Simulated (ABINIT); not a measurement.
## A GW run on Ag3SI (Pm-3m) in ABINIT, with inputs changed

A base run on Ag3SI (Pm-3m), then changed inputs.

Main program and level: ABINIT 10.8.3; PBEsol and many-body steps on it, plane waves.

**1. The structure**

It takes space group Pm-3m (No. 221, cubic). The conventional cell has a = 4.890 Å, b = 4.890 Å, c = 4.890 Å, α = 90.00°, β = 90.00°, γ = 90.00°. Nearest to Ag lie 2 S at 2.45 Å and 4 I at 3.46 Å and 8 Ag at 3.46 Å. Nearest to S lie 6 Ag at 2.45 Å. Nearest to I lie 12 Ag at 3.46 Å. Farther neighbours and most contacts between anions are not listed.

The cell and positions come from the Crystallography Open Database and are kept as given unless a step says otherwise. Spin-orbit coupling is left out unless a step names it.

**2. Screening, 2×2×2 mesh, 112 bands, screening to 114.3 eV**

This step: ABINIT 10.8.3; RPA screening on PBEsol, plane waves, norm-conserving pseudopotentials.

The RPA dielectric matrix is built and inverted for each q.

run.abi

```
acell 3*1.0 Angstrom
rprim 
  4.890000000000 0.000000000000 0.000000000000
  0.000000000000 4.890000000000 0.000000000000
  0.000000000000 0.000000000000 4.890000000000
ntypat 3
znucl 47 16 53
natom 5
typat 1 1 1 2 3
xred 
  0.500000000000 0.500000000000 0.000000000000
  0.000000000000 0.500000000000 0.500000000000
  0.500000000000 0.000000000000 0.500000000000
  0.500000000000 0.500000000000 0.500000000000
  0.000000000000 0.000000000000 0.000000000000
pp_dirpath "pseudos"
pseudos "Ag.upf, S.upf, I.upf"
ecut 37
ngkpt 2 2 2
nshiftk 1
shiftk 0 0 0
kptopt 1
chksymbreak 0
istwfk *1
occopt 1
irdwfk 1
optdriver 3
nband 112
ecuteps 4.2
inclvkb 2
awtr 1
symchi 1
indata_prefix "in"
outdata_prefix "out"
tmpdata_prefix "tmp"
```

Command:

```
$ OMP_NUM_THREADS=1 mpirun -n 4 abinit run.abi > log
```

The log of the run:

```text
.Version 10.8.3 of ABINIT. v10.8.2 released Aug 2026.

 Symmetries : space group Pm -3 m (#221); Bravais cP (primitive cubic)
[... echo of the input left out ...]
== DATASET  1 ==================================================================
-   mpi_nproc: 4, omp_nthreads: 1 (-1 if OMP is not activated)

--- !DatasetInfo
iteration_state: {dtset: 1, }
dimensions: {natom: 5, nkpt: 4, mband: 112, nsppol: 1, nspinor: 1, nspden: 1, mpw: 8480, }
cutoff_energies: {ecut:  37.0, pawecutdg:  -1.0, }
electrons: {nelect:   7.00000000E+01, charge:   0.00000000E+00, occopt:   1.00000000E+00, tsmear:   1.00000000E-02, }

 SCREENING: Calculation of the susceptibility and dielectric matrices

 Based on a program developped by R.W. Godby, V. Olevano, G. Onida, and L. Reining.
 Incorporated in ABINIT by V. Olevano, G.-M. Rignanese, and M. Torrent.
.Using double precision arithmetic ; gwpc =  8

[... cell and pseudopotentials left out ...]
--------------------------------------------------------------------------------

 ==== K-mesh for the wavefunctions ====
 Number of points in the irreducible wedge :     4
[... list of points left out ...]
 Together with 48 symmetry operations and time-reversal symmetry
 yields     8 points in the full Brillouin Zone.

 ==== Q-mesh for the screening function ====
 Number of points in the irreducible wedge :     4
[... list of points left out ...]
 Together with 48 symmetry operations and time-reversal symmetry
 yields     8 points in the full Brillouin Zone.

 setmesh: FFT mesh size selected  =    36x   36x   36
          total number of points  =        46656

 vcoul_init : cutoff-mode = AUXILIARY_FUNCTION
 q-points for optical limit:   1
     1)      0.000010    0.000020    0.000030

- screening: taking advantage of time-reversal symmetry
- Maximum band index for partially occupied states nbvw = 35
- Remaining bands to be divided among processors   nbcw = 77
- Number of bands treated by each node ~19

 Number of electrons calculated from density =   70.0000; Expected =   70.0000
 average of density, n =  0.088710
 r_s =    1.3910
 omega_plasma =   28.7305 [eV]

 calculating chi0 at frequencies [eV] :
  1    0.000000E+00    0.000000E+00
  2    0.000000E+00    2.873049E+01

--------------------------------------------------------------------------------
  q-point number  1        q = ( 0.000000, 0.000000, 0.000000) [r.l.u.]
--------------------------------------------------------------------------------
[... chi0 elements left out ...]
 For q-point:  0.000010 0.000020 0.000030
  dielectric constant =  22.4745
  dielectric constant without local fields =  24.0679

  Average fulfillment of the sum rule on Im[epsilon] for q-point    1 :     38.99  [%]
[... wings left out ...]
  q-point number  2        q = ( 0.500000, 0.000000, 0.000000) [r.l.u.]
--------------------------------------------------------------------------------
[... chi0 elements left out ...]
  Average fulfillment of the sum rule on Im[epsilon] for q-point    2 :     46.02  [%]

 [... 2 further q-points ...]
```

Wall time 60 s (4 MPI ranks of Intel Xeon Platinum 8175M at 2.50GHz (Skylake/Cascade Lake), shared host); peak memory 1.2 GiB; 4 min of CPU time.

Numbers from this step:

```yaml
eps_infinity_with_local_fields_on_this_mesh_along_the_program_s_q_direction: 22.47
the_same_without_local_fields: 24.07
plasma_frequency: 28.73 eV
plane_waves_in_the_screening_matrix: 341
```

Local fields lower ε∞ by 7 %. On a Γ-centred mesh this coarse the value itself is usually too large, while a short band sum pulls it down.

**3. Base**

The self-energy is evaluated for the states that the input lists, and the levels follow from it, in one-shot runs by the linearised quasiparticle equation.

This step: G0W0 on PBEsol, plane waves, norm-conserving pseudopotentials.

run.abi, as its differences from that of step 2:

```diff
@@ -26,8 +26,17 @@
 irdwfk 1
-optdriver 3
+optdriver 4
 nband 112
+gwcalctyp 0
+ecutsigx 37
+symsigma 1
+nkptgw 2
+kptgw 
+  0.5000000000 0.5000000000 0.0000000000
+  0.0000000000 0.0000000000 0.0000000000
+bdgw 
+  34 37
+  33 38
 ecuteps 4.2
-inclvkb 2
-awtr 1
-symchi 1
+irdscr 1
+ppmodel 1
 indata_prefix "in"
```

The log of the run:

```text
.Version 10.8.3 of ABINIT. v10.8.2 released Aug 2026.

 Symmetries : space group Pm -3 m (#221); Bravais cP (primitive cubic)
[... echo of the input left out ...]
== DATASET  1 ==================================================================
-   mpi_nproc: 4, omp_nthreads: 1 (-1 if OMP is not activated)

--- !DatasetInfo
iteration_state: {dtset: 1, }
dimensions: {natom: 5, nkpt: 4, mband: 112, nsppol: 1, nspinor: 1, nspden: 1, mpw: 8480, }
cutoff_energies: {ecut:  37.0, pawecutdg:  -1.0, }
electrons: {nelect:   7.00000000E+01, charge:   0.00000000E+00, occopt:   1.00000000E+00, tsmear:   1.00000000E-02, }

 SIGMA: Calculation of the GW corrections

 Based on a program developped by R.W. Godby, V. Olevano, G. Onida, and L. Reining.
 Incorporated in ABINIT by V. Olevano, G.-M. Rignanese, and M. Torrent.
.Using double precision arithmetic ; gwpc =  8

[... cell and pseudopotentials left out ...]
--------------------------------------------------------------------------------

 ==== K-mesh for the wavefunctions ====
 Number of points in the irreducible wedge :     4
[... list of points left out ...]
 Together with 48 symmetry operations and time-reversal symmetry
 yields     8 points in the full Brillouin Zone.

 ==== Q-mesh for screening function ====
 Number of points in the irreducible wedge :     4
[... list of points left out ...]
 Together with 48 symmetry operations and time-reversal symmetry
 yields     8 points in the full Brillouin Zone.

 vcoul_init : cutoff-mode = AUXILIARY_FUNCTION
 q-points for optical limit:   1
     1)      0.000010    0.000020    0.000030
 setmesh: FFT mesh size selected  =    54x   54x   54
          total number of points  =       157464

 Number of electrons calculated from density =   70.0000; Expected =   70.0000
 average of density, n =  0.088710
 r_s =    1.3910
 omega_plasma =   28.7305 [eV]

 === KS Band Gaps ===
  >>>> For spin  1
   Minimum direct gap =   0.9045 [eV], located at k-point      :   0.5000  0.5000  0.0000
   Fundamental gap    =   0.6742 [eV], Top of valence bands at :   0.5000  0.5000  0.0000
                                       Bottom of conduction at :   0.0000  0.0000  0.0000
 SIGMA fundamental parameters:
 PLASMON POLE MODEL  1
 number of plane-waves for SigmaX                 8409
 number of plane-waves for SigmaC and W            341
 number of plane-waves for wavefunctions          8409
 number of bands                                   112
 number of independent spin polarizations            1
 number of spinorial components                      1
 number of k-points in IBZ                           4
 number of q-points in IBZ                           4
 number of symmetry operations                      48
 number of k-points in BZ                            8
 number of q-points in BZ                            8
 number of frequencies for dSigma/dE                 9
 frequency step for dSigma/dE [eV]                0.25
 number of omega for Sigma on real axis              0
 max omega for Sigma on real axis  [eV]           0.00
 zcut for avoiding poles [eV]                     0.10

 EPSILON^-1 parameters (SCR file):
 dimension of the eps^-1 matrix on file            341
 dimension of the eps^-1 matrix used               341
 number of plane-waves for wavefunctions          8409
 number of bands                                   112
 number of q-points in IBZ                           4
 number of frequencies                               2
 number of real frequencies                          1
 number of imag frequencies                          1

 matrix elements of self-energy operator (all in [eV])

 Perturbative Calculation

--- !SelfEnergy_ee
iteration_state: {dtset: 1, }
kpoint     : [   0.500,    0.500,    0.000, ]
spin       : 1
KS_gap     :    0.904
QP_gap     :    1.599
Delta_QP_KS:    0.694
data: !SigmaeeData |
     Band     E0 <VxcDFT>   SigX SigC(E0)      Z dSigC/dE  Sig(E)    E-E0       E
       34   5.745 -17.398 -20.387   3.080   0.790  -0.265 -17.326   0.072   5.817
       35   5.745 -17.398 -20.387   3.080   0.790  -0.265 -17.326   0.072   5.817
       36   6.650 -11.398  -6.791  -3.661   0.810  -0.235 -10.632   0.766   7.416
       37   7.605  -9.347  -5.307  -3.480   0.818  -0.222  -8.889   0.459   8.064

--- !SelfEnergy_ee
iteration_state: {dtset: 1, }
kpoint     : [   0.000,    0.000,    0.000, ]
spin       : 1
KS_gap     :    2.364
QP_gap     :    3.291
Delta_QP_KS:    0.927
data: !SigmaeeData |
     Band     E0 <VxcDFT>   SigX SigC(E0)      Z dSigC/dE  Sig(E)    E-E0       E
       33   4.056 -11.567 -14.342   2.582   0.791  -0.265 -11.719  -0.152   3.903
       34   4.056 -11.567 -14.342   2.582   0.791  -0.265 -11.719  -0.152   3.903
       35   4.056 -11.567 -14.342   2.582   0.791  -0.265 -11.719  -0.152   3.903
       36   6.419 -15.054 -11.264  -2.822   0.800  -0.250 -14.279   0.775   7.194
       37   7.703 -12.962  -8.540  -3.428   0.809  -0.236 -12.157   0.805   8.508
       38   7.703 -12.962  -8.540  -3.428   0.809  -0.236 -12.157   0.805   8.508

== END DATASET(S) ==============================================================
================================================================================

 -outvars: echo values of variables after computation  --------
           etotal      0.0000000000E+00
            nband         112
             nkpt           4
          spgroup         221
 [... the other variables as echoed above ...]

 Calculation completed.
```

Elapsed: 24 s, on 4 MPI ranks; peak memory 1.2 GiB; 97 s of CPU time.

This step gave:

```
G0W0 gap on the points computed              : 1.377 eV
starting gap on the mesh                     : 0.6743 eV
k of the valence top                         : 0.5, 0.5, 0
k of the conduction bottom                   : 0, 0, 0
Z at the valence top                         : 0.79
Z at the conduction bottom                   : 0.8
least direct G0W0 gap on the computed points : 1.599 eV
```

The gap on the mesh goes from 0.67 eV to 1.38 eV, a correction of +0.70 eV.

**4. Exchange cutoff**

run.abi, as its differences from that of step 3:

```diff
@@ -29,3 +29,3 @@
 gwcalctyp 0
-ecutsigx 37
+ecutsigx 11.1
 symsigma 1
```

The log of the run:

```text
.Version 10.8.3 of ABINIT. v10.8.2 released Aug 2026.

 Symmetries : space group Pm -3 m (#221); Bravais cP (primitive cubic)
[... echo of the input left out ...]
== DATASET  1 ==================================================================
-   mpi_nproc: 4, omp_nthreads: 1 (-1 if OMP is not activated)

--- !DatasetInfo
iteration_state: {dtset: 1, }
dimensions: {natom: 5, nkpt: 4, mband: 112, nsppol: 1, nspinor: 1, nspden: 1, mpw: 8480, }
cutoff_energies: {ecut:  37.0, pawecutdg:  -1.0, }
electrons: {nelect:   7.00000000E+01, charge:   0.00000000E+00, occopt:   1.00000000E+00, tsmear:   1.00000000E-02, }

 SIGMA: Calculation of the GW corrections

 Based on a program developped by R.W. Godby, V. Olevano, G. Onida, and L. Reining.
 Incorporated in ABINIT by V. Olevano, G.-M. Rignanese, and M. Torrent.
.Using double precision arithmetic ; gwpc =  8

[... cell and pseudopotentials left out ...]
--------------------------------------------------------------------------------

 ==== K-mesh for the wavefunctions ====
 Number of points in the irreducible wedge :     4
[... list of points left out ...]
 Together with 48 symmetry operations and time-reversal symmetry
 yields     8 points in the full Brillouin Zone.

 ==== Q-mesh for screening function ====
 Number of points in the irreducible wedge :     4
[... list of points left out ...]
 Together with 48 symmetry operations and time-reversal symmetry
 yields     8 points in the full Brillouin Zone.

 vcoul_init : cutoff-mode = AUXILIARY_FUNCTION
 q-points for optical limit:   1
     1)      0.000010    0.000020    0.000030
 setmesh: FFT mesh size selected  =    40x   40x   40
          total number of points  =        64000

 Number of electrons calculated from density =   70.0000; Expected =   70.0000
[...]
number of omega for Sigma on real axis              0
 max omega for Sigma on real axis  [eV]           0.00
 zcut for avoiding poles [eV]                     0.10

 EPSILON^-1 parameters (SCR file):
 dimension of the eps^-1 matrix on file            341
 dimension of the eps^-1 matrix used               341
 number of plane-waves for wavefunctions          8409
 number of bands                                   112
 number of q-points in IBZ                           4
 number of frequencies                               2
 number of real frequencies                          1
 number of imag frequencies                          1

 matrix elements of self-energy operator (all in [eV])

 Perturbative Calculation

--- !SelfEnergy_ee
iteration_state: {dtset: 1, }
kpoint     : [   0.500,    0.500,    0.000, ]
spin       : 1
KS_gap     :    0.904
QP_gap     :    1.228
Delta_QP_KS:    0.323
data: !SigmaeeData |
     Band     E0 <VxcDFT>   SigX SigC(E0)      Z dSigC/dE  Sig(E)    E-E0       E
       34   5.745 -17.398 -19.754   3.080   0.790  -0.265 -16.826   0.572   6.317
       35   5.745 -17.398 -19.754   3.080   0.790  -0.265 -16.826   0.572   6.317
       36   6.650 -11.398  -6.631  -3.661   0.810  -0.235 -10.503   0.896   7.545
[...]
--- !SelfEnergy_ee
iteration_state: {dtset: 1, }
kpoint     : [   0.000,    0.000,    0.000, ]
spin       : 1
KS_gap     :    2.364
QP_gap     :    3.667
Delta_QP_KS:    1.304
data: !SigmaeeData |
     Band     E0 <VxcDFT>   SigX SigC(E0)      Z dSigC/dE  Sig(E)    E-E0       E
[...]
37   7.703 -12.962  -8.188  -3.428   0.809  -0.236 -11.873   1.089   8.792
       38   7.703 -12.962  -8.188  -3.428   0.809  -0.236 -11.873   1.089   8.792

== END DATASET(S) ==============================================================
================================================================================

 -outvars: echo values of variables after computation  --------
           etotal      0.0000000000E+00
            nband         112
             nkpt           4
          spgroup         221
 [... the other variables as echoed above ...]

 Calculation completed.
```

The job ended after 18 s (4 MPI ranks; peak memory 0.98 GiB).

Numbers from this step:

```yaml
g0w0_gap_on_the_points_computed: 1.228 eV
starting_gap_on_the_mesh: 0.6743 eV
k_of_the_valence_top: 0.5, 0.5, 0
k_of_the_conduction_bottom: 0.5, 0.5, 0
z_at_the_valence_top: 0.79
z_at_the_conduction_bottom: 0.81
least_direct_g0w0_gap_on_the_computed_points: 1.228 eV
```

(Continued in part 2 of 2.)

[Paths, hosts, dates, memory and timing lines, banners, echoed tables and standing remarks are left out of the program output.]

[Logs are printed without paths, hosts, clocks, repeated set-up lines and the standing remarks that a program may print on its own settings, such as how far it seeks lower states.]

[Runs of the session that timed out or met a known fault of the program may be left out.]

[Hosts, paths, dates, database ids (printed as entryN), source tags and the programs' standing remarks are cut or masked in the printed files.]

[G0W0 gaps are taken among the corrected bands and points alone; a level outside them can change the order at an edge.]

[Where the unnamed code stands beside ABINIT at settings called matched, ABINIT's density can come from a denser mesh and the files from another edition; pairs whose starting gaps differed by over 0.03 eV were left out, so agreement reads better than it is.]
